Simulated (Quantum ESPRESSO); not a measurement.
# BaF2 (Frankdicksonite): phonons by level of theory, part 6 of 7

Aim: how far do the phonons of BaF2 (Frankdicksonite) hang on the functional and the potentials?

Quantum ESPRESSO 7.5; DFT LDA, scalar-relativistic, plane waves, PseudoDojo norm-conserving pseudopotentials.

So far, mean static dielectric tensor (ions relaxed, fixed cell): step 6 (modes with the sum rule) 7.43; step 11 (PBE PseudoDojo norm-conserving, cell volume +10.2 %) 8.75; step 18 (PBE D3(BJ) GBRV ultrasoft, cell volume +8.8 %, cutoff 45 Ry) 8.30; step 24 (Wu-Cohen GBRV ultrasoft, cell volume +5.6 %, cutoff 45 Ry) 8.15.

**27. Relaxing the cell and atoms, vdW-DF-cx, GBRV ultrasoft**

The potential files stay those of the level before; they were made for another functional, which input_dft overrides.

This step: DFT vdW-DF-cx, scalar-relativistic, plane waves, GBRV ultrasoft pseudopotentials (Quantum ESPRESSO 7.5).

relax.in

```
 &control
    calculation='vc-relax',
    prefix='x',
    outdir='./tmp',
    pseudo_dir='./pseudo',
    tprnfor=.true.,
    tstress=.true.,
    forc_conv_thr=2.0d-05,
    etot_conv_thr=1.0d-07,
    nstep=40,
 /
 &system
    ibrav=0,
    nat=3,
    ntyp=2,
    ecutwfc=54,
    ecutrho=324.0,
    input_dft='vdw-df-cx',
    occupations='fixed',
    nbnd=14,
 /
 &electrons
    conv_thr=1.0d-11,
    mixing_beta=0.7,
    electron_maxstep=100,
 /
 &ions
 /
 &cell
    press_conv_thr=0.2,
 /
ATOMIC_SPECIES
 Ba    137.3270  Ba.upf
 F      18.9984  F.upf
CELL_PARAMETERS angstrom
    -3.029967808    0.000000000    3.029967808
     0.000000000    3.029967808    3.029967808
    -3.029967808    3.029967808    0.000000000
ATOMIC_POSITIONS crystal
 Ba     0.000000000   0.000000000   0.000000000
 F      0.750000000   0.750000000   0.750000000
 F      0.250000000   0.250000000   0.250000000
K_POINTS automatic
 8 8 8 0 0 0
```

Command:

```sh
$ OMP_NUM_THREADS=1 mpirun -n 4 pw.x -nk 4 -in relax.in > relax.out
```

Log:

```text
[banners, grids, parts of the stress and lines that vanish by symmetry left out]
[banner, memory and clock lines left out]
Program PWSCF v.7.5

[...]
Exchange-correlation= VDW-DF-CX
                           (   1   4  27   0   1   0   0)
[...]
kinetic-energy cutoff     =      54.0000  Ry
     charge density cutoff     =     324.0000  Ry
     scf convergence threshold =      1.0E-11
[...]
energy convergence thresh.=      1.0E-07
     force convergence thresh. =      2.0E-05
     press convergence thresh. =      2.0E-01
     Exchange-correlation= VDW-DF-CX
                           (   1   4  27   0   1   0   0)
[...]
48 Sym. Ops., with inversion, found
[...]
number of k points=    29
[...]
End of self-consistent calculation
[...]
highest occupied, lowest unoccupied level (ev):     3.7914   10.9395
[...]
scf convergence threshold =      1.0E-13
[...]
press convergence thresh. =      2.0E-01
     Exchange-correlation= VDW-DF-CX
                           (   1   4  27   0   1   0   0)
[...]
48 Sym. Ops., with inversion, found
[...]
number of k points=    29
[...]
c_bands:  1 eigenvalues not converged
[...]
End of self-consistent calculation
[...]
highest occupied, lowest unoccupied level (ev):     3.1207    9.9878
!    total energy              =    -167.91924441 Ry
[...]
convergence has been achieved in  15 iterations
[...]
atom    1 type  1   force =     0.00000000    0.00000000    0.00000000
     atom    2 type  2   force =    -0.00000000    0.00000000   -0.00000000
     atom    3 type  2   force =     0.00000000   -0.00000000    0.00000000
     Total force =     0.000000     Total SCF correction =     0.000000
[...]
total   stress  (Ry/bohr**3)                   (kbar)     P=       -0.02
[...]
XML data file, charge density, pseudopotentials, collected wavefunctions
```

Elapsed: 99 s, on 4 MPI ranks of Arm Neoverse V1, shared host.

Relaxation path:

```tsv
step	energy less that of the first step (eV)	largest force (eV/Å)	pressure (GPa)	volume (Å³)
1	0.0000	0.0000	4.73	55.63
2	-0.0320	0.0000	2.90	56.99
3	-0.0508	0.0000	1.12	58.50
4	-0.0545	0.0000	0.09	59.50
5	-0.0545	0.0000	0.00	59.58
6	-0.0545	0.0000	0.00	59.58
7	-0.0552	0.0000	0.00	59.58
```

```tsv
conventional cell, symmetrised	before	after	change
a (Å)	6.060	6.200	+2.3 %
b (Å)	6.060	6.200	+2.3 %
c (Å)	6.060	6.200	+2.3 %
volume (Å³/atom)	18.54	19.86	+7.1 %
```

Final coordinates:

```xyz
3
Lattice="-3.1000 0.0000 3.1000 0.0000 3.1000 3.1000 -3.1000 3.1000 0.0000" Properties=species:S:1:pos:R:3 pbc="T T T"
Ba    0.0000    0.0000    0.0000
F    -4.6501    4.6501    4.6501
F    -1.5500    1.5500    1.5500
```

Read from the output:

| Property | Result |
| --- | --- |
| volume per atom | 19.86 Å³ |
| pressure | -0.002 GPa |
| gap on the k-mesh | 6.867 eV |

The volume changes by +7.1 % from the cell with which this run began.

**28. Ground state, vdW-DF-cx, GBRV ultrasoft**

scf.in

```
 &control
    calculation='scf',
    prefix='x',
    outdir='./tmp',
    pseudo_dir='./pseudo',
    tprnfor=.true.,
    tstress=.true.,
 /
 &system
    ibrav=0,
    nat=3,
    ntyp=2,
    ecutwfc=45.0,
    ecutrho=270.0,
    input_dft='vdw-df-cx',
    occupations='fixed',
    nbnd=14,
 /
 &electrons
    conv_thr=1.0d-12,
    mixing_beta=0.7,
    electron_maxstep=100,
 /
ATOMIC_SPECIES
 Ba    137.3270  Ba.upf
 F      18.9984  F.upf
CELL_PARAMETERS angstrom
    -3.100039845    0.000000000    3.100039845
     0.000000000    3.100039845    3.100039845
    -3.100039845    3.100039845    0.000000000
ATOMIC_POSITIONS crystal
 Ba     0.000000000   0.000000000   0.000000000
 F      0.750000000   0.750000000   0.750000000
 F      0.250000000   0.250000000   0.250000000
K_POINTS automatic
 8 8 8 0 0 0
```

Command:

```sh
$ OMP_NUM_THREADS=1 mpirun -n 4 pw.x -nk 4 -in scf.in > scf.out
```

Log:

```text
[banners, grids, parts of the stress and lines that vanish by symmetry left out]
[banner, memory and clock lines left out]
Program PWSCF v.7.5

[...]
Exchange-correlation= VDW-DF-CX
                           (   1   4  27   0   1   0   0)
[...]
kinetic-energy cutoff     =      45.0000  Ry
     charge density cutoff     =     270.0000  Ry
     scf convergence threshold =      1.0E-12
[...]
Exchange-correlation= VDW-DF-CX
                           (   1   4  27   0   1   0   0)
[...]
48 Sym. Ops., with inversion, found
[...]
number of k points=    29
[...]
End of self-consistent calculation
[...]
highest occupied, lowest unoccupied level (ev):     3.1207    9.9886
!    total energy              =    -167.91909938 Ry
[...]
convergence has been achieved in  17 iterations
[...]
atom    1 type  1   force =     0.00000000    0.00000000    0.00000000
     atom    2 type  2   force =     0.00000000   -0.00000000    0.00000000
     atom    3 type  2   force =    -0.00000000    0.00000000   -0.00000000
     Total force =     0.000000     Total SCF correction =     0.000000
[...]
total   stress  (Ry/bohr**3)                   (kbar)     P=       -0.06
[...]
XML data file, charge density, pseudopotentials, collected wavefunctions
```

Run time: 31 s. Hardware: 4 MPI ranks.

Numbers from this step:

```
pressure          : -0.006000 GPa
gap on the k-mesh : 6.868 eV
```

**29. Linear response at Γ, vdW-DF-cx, GBRV ultrasoft**

It starts from a fresh copy of the ground state of step 28.

ph.in

```
phonons
 &inputph
    prefix='x',
    outdir='./tmp',
    fildyn='g.dyn',
    tr2_ph=1.0d-18,
    epsil=.true.,
 /
0.000000000000 0.000000000000 0.000000000000
```

Command:

```sh
$ OMP_NUM_THREADS=1 mpirun -n 4 ph.x -nk 4 -in ph.in > ph.out
```

Log:

```text
[banners, grids, parts of the stress and lines that vanish by symmetry left out]
[banner, memory and clock lines left out]
Program PHONON v.7.5

[...]
Exchange-correlation= VDW-DF-CX
                           (   1   4  27   0   1   0   0)
[...]
kinetic-energy cut-off    =      45.0000  Ry
     charge density cut-off    =     270.0000  Ry
     convergence threshold     =      1.0E-18
[...]
Exchange-correlation= VDW-DF-CX
                           (   1   4  27   0   1   0   0)
[...]
q = (   0.0000000   0.0000000   0.0000000 )
     49 Sym.Ops. (with q -> -q+G )
     G cutoff =  469.4251  (  30155 G-vectors)     FFT grid: ( 45, 45, 45)
     G cutoff =  312.9501  (  16361 G-vectors)  smooth grid: ( 36, 36, 36)
     number of k points=    29
[...]
Mode symmetry, O_h (m-3m)  point group:
[...]
Dielectric constant
[...]
End of electric fields calculation
          Dielectric constant in cartesian axis
[...]
Effective charges Sum: Mean:        0.00056
[...]
Effective charges (d Force / dE) in cartesian axis with asr applied:
           atom    1  Ba    Mean Z*:        2.60385
[...]
atom    2  F     Mean Z*:       -1.30193
[...]
atom    3  F     Mean Z*:       -1.30193
[...]
q = (    0.000000000   0.000000000   0.000000000 )
[...]
freq (    1) =       0.193443 [THz] =       6.452558 [cm-1]
     freq (    2) =       0.193443 [THz] =       6.452558 [cm-1]
     freq (    3) =       0.193443 [THz] =       6.452558 [cm-1]
     freq (    4) =       5.470805 [THz] =     182.486407 [cm-1]
     freq (    5) =       5.470805 [THz] =     182.486407 [cm-1]
     freq (    6) =       5.470805 [THz] =     182.486407 [cm-1]
     freq (    7) =       7.283858 [THz] =     242.963360 [cm-1]
     freq (    8) =       7.283858 [THz] =     242.963360 [cm-1]
     freq (    9) =       7.283858 [THz] =     242.963360 [cm-1]
[...]
Mode symmetry, O_h (m-3m)  point group:
     freq (   1-   3) =          6.5  [cm-1]   --> T_1u G_15  G_4- I
     freq (   4-   6) =        182.5  [cm-1]   --> T_1u G_15  G_4- I
     freq (   7-   9) =        243.0  [cm-1]   --> T_2g G_25' G_5+ R
```

It took 3.9 min on 4 MPI ranks; 16 min of CPU time.

Read from the output:

* miss of the charge sum rule: 5.60e-4 e
* largest acoustic frequency at the zone centre before the sum rule: 6.45 cm⁻¹
* highest optical zone-centre mode (no LO-TO term): 243.0 cm⁻¹
* lowest optical zone-centre mode: 182.5 cm⁻¹
* mean high-frequency dielectric constant: 2.368
* largest Born charge in size (third of the trace): 2.604 e

Born charge (rows field, columns displacement), before the sum rule (e), principal values of the symmetric part by kind of site:

```tsv
atom	atoms with these values	low	middle	high	mean
Ba1	1	2.60	2.60	2.60	2.60
F2	2	-1.30	-1.30	-1.30	-1.30
```

In full for Ba1:

```
2.60 0.00 0.00
0.00 2.60 0.00
0.00 0.00 2.60
```

The acoustic modes at Γ come out as far as 6.5 cm⁻¹ from zero, where they should vanish, a small numerical error; the Born charges miss their sum rule by 5.6e-4 e, which is good.

**30. Modes with the sum rule, vdW-DF-cx, GBRV ultrasoft**

dynmat.in

```
 &input
    fildyn='g.dyn',
    asr='simple',
    fileig='dynmat.eig',
    lperm=.true.,
 /
```

Command:

```sh
$ dynmat.x -in dynmat.in > dynmat.out
```

Log:

```text
[banners, grids, parts of the stress and lines that vanish by symmetry left out]
[banner, memory and clock lines left out]
Program DYNMAT v.7.5

     Reading Dynamical Matrix from file g.dyn
     ...Force constants read
     ...epsilon and Z* read
     A direction for q was not specified:TO-LO splitting will be absent

     Polarizability (A^3 units)
     multiply by 0.686887 for Clausius-Mossotti correction
         6.484253   -0.000000   -0.000000
        -0.000000    6.484253   -0.000000
[...]
IR activities are in (D/A)^2/amu units

# mode   [cm-1]    [THz]      IR
    1     -0.00   -0.0000    0.0000
    2     -0.00   -0.0000    0.0000
[...]
8    242.99    7.2846    0.0000
    9    242.99    7.2846    0.0000

Electronic dielectric permittivity tensor (relative, adimensional)
[...]
... with zone-center polar mode contributions
[...]
0.000000    8.017355   -0.000000
         0.000000    0.000000    8.017355

[end of the log left out, with the tail of the file of modes that dynmat.x writes under the same name]
```

It took 0.47 s on 1 thread.

Numbers from this step:

```yaml
mean_static_dielectric_constant: 8.017
```

Unit eigenvectors of the mass-weighted matrix after the sum rule; no LO-TO term. The modes at Γ (shares of kinetic energy by element, %):

```tsv
mode	frequency (cm⁻¹)	symmetry	Ba %	F %
1	0.0	acoustic	78	22
2	0.0	acoustic	78	22
3	0.0	acoustic	78	22
4	182.5	T1u	22	78
5	182.5	T1u	22	78
6	182.5	T1u	22	78
7	243.0	T2g	0	100
8	243.0	T2g	0	100
9	243.0	T2g	0	100
```

With vdW-DF-cx and GBRV ultrasoft the highest optical mode lies at 243 cm⁻¹, -6.1 % from the first level, in a cell 7.1 % larger.

**31. A frozen mode, vdW-DF-cx, GBRV ultrasoft**

The atoms are moved along one mode, by 0.015 Å at most in any Cartesian component, and the restoring forces give its frequency without the response code: a check of the response kernel of this functional.

frozen.in

```
 &control
    calculation='scf',
    prefix='x',
    outdir='./tmp',
    pseudo_dir='./pseudo',
    tprnfor=.true.,
 /
 &system
    ibrav=0,
    nat=3,
    ntyp=2,
    ecutwfc=45.0,
    ecutrho=270.0,
    input_dft='vdw-df-cx',
    occupations='fixed',
    nbnd=14,
 /
 &electrons
    conv_thr=1.0d-11,
    mixing_beta=0.7,
    electron_maxstep=100,
 /
ATOMIC_SPECIES
 Ba    137.3270  Ba.upf
 F      18.9984  F.upf
CELL_PARAMETERS angstrom
    -3.100039845    0.000000000    3.100039845
     0.000000000    3.100039845    3.100039845
    -3.100039845    3.100039845    0.000000000
ATOMIC_POSITIONS crystal
 Ba     0.000000000   0.000000000   0.000000000
 F      0.747193626   0.752806374   0.752032274
 F      0.252806374   0.247193626   0.247967726
K_POINTS automatic
 8 8 8 0 0 0
```

Command:

```sh
$ OMP_NUM_THREADS=1 mpirun -n 4 pw.x -nk 4 -in frozen.in > frozen.out
```

Log:

```text
[banners, grids, parts of the stress and lines that vanish by symmetry left out]
[banner, memory and clock lines left out]
Program PWSCF v.7.5

[...]
Exchange-correlation= VDW-DF-CX
                           (   1   4  27   0   1   0   0)
[...]
kinetic-energy cutoff     =      45.0000  Ry
     charge density cutoff     =     270.0000  Ry
     scf convergence threshold =      1.0E-11
[...]
Exchange-correlation= VDW-DF-CX
                           (   1   4  27   0   1   0   0)
[...]
2 Sym. Ops., with inversion, found
[...]
number of k points=   260
[...]
End of self-consistent calculation
[...]
highest occupied, lowest unoccupied level (ev):     3.1222    9.9878
!    total energy              =    -167.91902940 Ry
[...]
convergence has been achieved in  16 iterations
[...]
atom    1 type  1   force =     0.00000000    0.00000000    0.00000000
     atom    2 type  2   force =    -0.00038507   -0.00240762    0.00001281
     atom    3 type  2   force =     0.00038507    0.00240762   -0.00001281
     Total force =     0.003448     Total SCF correction =     0.000000

     XML data file, charge density, pseudopotentials, collected wavefunctions
```

Run time: 74 s. Hardware: 4 MPI ranks; 4.9 min of CPU time.

This step gave:

| Property | Result |
| --- | --- |
| gap on the k-mesh | 6.866 eV |
| frequency from the forces | 243 cm⁻¹ |
| frequency from linear response | 243 cm⁻¹ |

The forces give 243.0 cm⁻¹ against 243.0 cm⁻¹ from linear response after the sum rule.

**32. Check by a frozen phonon, vdW-DF-cx, GBRV ultrasoft**

The atoms are moved along one mode, by 0.015 Å at most in any Cartesian component, and the restoring forces give its frequency without the response code: a check of the response kernel of this functional.

Edit frozen.in of step 31 so:

```diff
@@ -30,5 +30,5 @@
 ATOMIC_POSITIONS crystal
- Ba     0.000000000   0.000000000   0.000000000
- F      0.747193626   0.752806374   0.752032274
- F      0.252806374   0.247193626   0.247967726
+ Ba     0.000883048  -0.000695761  -0.000642967
+ F      0.746807936   0.752514876   0.752323772
+ F      0.246807936   0.252514876   0.252323772
 K_POINTS automatic
```

Log:

```text
[banners, grids, parts of the stress and lines that vanish by symmetry left out]
[banner, memory and clock lines left out]
Program PWSCF v.7.5

[...]
Exchange-correlation= VDW-DF-CX
                           (   1   4  27   0   1   0   0)
[...]
kinetic-energy cutoff     =      45.0000  Ry
     charge density cutoff     =     270.0000  Ry
     scf convergence threshold =      1.0E-11
[...]
Exchange-correlation= VDW-DF-CX
                           (   1   4  27   0   1   0   0)
[...]
number of k points=   260
[...]
End of self-consistent calculation
[...]
highest occupied, lowest unoccupied level (ev):     3.1206    9.9883
!    total energy              =    -167.91904772 Ry
[...]
convergence has been achieved in  15 iterations
[...]
atom    1 type  1   force =     0.00048763    0.00271424   -0.00038033
     atom    2 type  2   force =    -0.00025743   -0.00135956    0.00020763
     atom    3 type  2   force =    -0.00023020   -0.00135468    0.00017271
     Total force =     0.003410     Total SCF correction =     0.000000

     XML data file, charge density, pseudopotentials, collected wavefunctions
```

Run time: 76 s. Hardware: 4 MPI ranks; 5 min of CPU time.

Read from the output:

- gap on the k-mesh: 6.868 eV
- frequency from the forces: 182.5 cm⁻¹
- frequency from linear response: 182.5 cm⁻¹

The forces give 182.5 cm⁻¹ against 182.5 cm⁻¹ from linear response after the sum rule.

**33. Relaxation, LDA, JTH PAW**

The potential files change with the level, under the same file names as before.

This step: DFT LDA, scalar-relativistic, plane waves, JTH PAW pseudopotentials (Quantum ESPRESSO 7.5).

Edit relax.in of step 27 so:

```diff
@@ -15,5 +15,4 @@
     ntyp=2,
-    ecutwfc=54,
-    ecutrho=324.0,
-    input_dft='vdw-df-cx',
+    ecutwfc=60,
+    ecutrho=300.0,
     occupations='fixed',
```

Command:

```sh
$ OMP_NUM_THREADS=1 mpirun -n 4 pw.x -nk 4 -in relax.in > relax.out
```

Log:

```text
[banners, grids, parts of the stress and lines that vanish by symmetry left out]
[banner, memory and clock lines left out]
Program PWSCF v.7.5

[...]
kinetic-energy cutoff     =      60.0000  Ry
     charge density cutoff     =     300.0000  Ry
     scf convergence threshold =      1.0E-11
[...]
energy convergence thresh.=      1.0E-07
     force convergence thresh. =      2.0E-05
     press convergence thresh. =      2.0E-01
     Exchange-correlation= SLA PW NOGX NOGC
                           (   1   4   0   0   0   0   0)
[...]
48 Sym. Ops., with inversion, found
[...]
number of k points=    29
[...]
End of self-consistent calculation
[...]
highest occupied, lowest unoccupied level (ev):     3.5152   10.1828
!    total energy              =    -540.64168269 Ry
[...]
convergence has been achieved in  12 iterations
[...]
charge density cutoff     =     300.0000  Ry
     scf convergence threshold =      1.0E-13
[...]
press convergence thresh. =      2.0E-01
     Exchange-correlation= SLA PW NOGX NOGC
                           (   1   4   0   0   0   0   0)
[...]
48 Sym. Ops., with inversion, found
[...]
number of k points=    29
[...]
End of self-consistent calculation
[...]
highest occupied, lowest unoccupied level (ev):     3.4873   10.1445
!    total energy              =    -540.64172478 Ry
[...]
convergence has been achieved in  17 iterations
[...]
atom    1 type  1   force =     0.00000000    0.00000000   -0.00000000
     atom    2 type  2   force =     0.00000000    0.00000000   -0.00000000
     atom    3 type  2   force =    -0.00000000   -0.00000000    0.00000000
     Total force =     0.000000     Total SCF correction =     0.000000
[...]
total   stress  (Ry/bohr**3)                   (kbar)     P=        0.03
[...]
XML data file, charge density, pseudopotentials, collected wavefunctions
```

Run time: 43 s. Hardware: 4 MPI ranks; 2.9 min of CPU time.

Little changed from the start: no atom moved by 0.005 Å and no cell edge by 0.1 %.

Read from the output:

```yaml
volume_per_atom: 18.59 Å³
pressure: 0.003000 GPa
gap_on_the_k_mesh: 6.657 eV
```

The volume changes by +0.3 % from the cell with which this run began.

**34. Ground state, LDA, JTH PAW**

Edit scf.in of step 28 so:

```diff
@@ -12,5 +12,4 @@
     ntyp=2,
-    ecutwfc=45.0,
-    ecutrho=270.0,
-    input_dft='vdw-df-cx',
+    ecutwfc=50.0,
+    ecutrho=250.0,
     occupations='fixed',
@@ -27,5 +26,5 @@
 CELL_PARAMETERS angstrom
-    -3.100039845    0.000000000    3.100039845
-     0.000000000    3.100039845    3.100039845
-    -3.100039845    3.100039845    0.000000000
+    -3.032638809    0.000000000    3.032638809
+     0.000000000    3.032638809    3.032638809
+    -3.032638809    3.032638809    0.000000000
 ATOMIC_POSITIONS crystal
```

Command:

```sh
$ OMP_NUM_THREADS=1 mpirun -n 4 pw.x -nk 4 -in scf.in > scf.out
```

Log:

```text
[banners, grids, parts of the stress and lines that vanish by symmetry left out]
[banner, memory and clock lines left out]
Program PWSCF v.7.5

[...]
kinetic-energy cutoff     =      50.0000  Ry
     charge density cutoff     =     250.0000  Ry
     scf convergence threshold =      1.0E-12
[...]
Exchange-correlation= SLA PW NOGX NOGC
                           (   1   4   0   0   0   0   0)
[...]
48 Sym. Ops., with inversion, found
[...]
number of k points=    29
[...]
End of self-consistent calculation
[...]
highest occupied, lowest unoccupied level (ev):     3.4879   10.1447
!    total energy              =    -540.63780785 Ry
[...]
convergence has been achieved in  14 iterations
[...]
atom    1 type  1   force =     0.00000000   -0.00000000    0.00000000
     atom    2 type  2   force =    -0.00000000   -0.00000000   -0.00000000
     atom    3 type  2   force =     0.00000000    0.00000000    0.00000000
     Total force =     0.000000     Total SCF correction =     0.000000
[...]
total   stress  (Ry/bohr**3)                   (kbar)     P=        1.66
[...]
XML data file, charge density, pseudopotentials, collected wavefunctions
```

Run time: 9.3 s. Hardware: 4 MPI ranks.

This step gave:

```
pressure : 0.1660 GPa
```

(Continued in part 7 of 7.)

[Host names and launcher messages were left out of these logs when they were recorded.]

[Logs are printed without paths, hosts, clocks, repeated set-up lines and the standing remarks that a program may print on its own settings, such as how far it seeks lower states.]

[Hosts, paths, dates, database ids (printed as entryN), source tags and the programs' standing remarks are cut or masked in the printed files.]
